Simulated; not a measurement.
Entries from a set of simulations; values are calculated unless marked as measured.

```
Dielectric function and optical constants of CaHfP2 (model structure)
1.0
     1.91484    1.10553    6.59951
    -1.91484    1.10553    6.59951
     0.00000   -2.21106    6.59951
Hf Ca P
1 1 2
Direct
  0.50000 0.50000 0.50000
  0.00000 0.00000 0.00000
  0.75914 0.75914 0.75914
  0.24086 0.24086 0.24086
# method: DFT, PBE, plane-wave PAW, default files, scalar-relativistic, independent-particle optical response without local fields (and 2 further levels or steps)
# program: unnamed code
# settings of one run: response mesh 14×14×14, line width 0.2 eV, carrier damping 0.1 eV, cutoff 420 eV, Fermi-Dirac occupations, smearing width 0.05 eV, geometry relaxed
# cost: 3 runs, 3.6 min in all on 4 threads of Intel Xeon at 2.80GHz (Skylake/Cascade Lake), shared host (the runs of this entry)
# notes: The structure was built from a prototype and need not be the compound’s stable phase. The program’s warnings: optics on partly filled bands. The Fermi-Dirac width of 0.05 eV acts as an electron temperature of 580 K in the carriers’ term. In the base run ε includes the program’s bounded estimate of what the bands above those summed add. Along x the bare Drude plasma energy is 2.6 eV; Re ε first rises through zero at 0.57 eV, far lower, because interband transitions screen the carriers. Im ε is 7.0 there, so the loss peak at that energy is weak. Spin-orbit coupling is left out although heavy atoms are present. [rest of the remark cut]
# gap on the path: 0 eV
# main peak of the optical conductivity above 1 eV, first axis: 5.50 eV
# Drude plasma energy, first axis: 2.63 eV
# centre of weight of the strongest loss peak in the window, first axis: 16.7 eV
```

[Logs are printed without paths, hosts, clocks, repeated set-up lines and the standing remarks that a program may print on its own settings, such as how far it seeks lower states.]

[Hosts, paths, dates, database ids (printed as entryN), source tags and the programs' standing remarks are cut or masked in the printed files.]
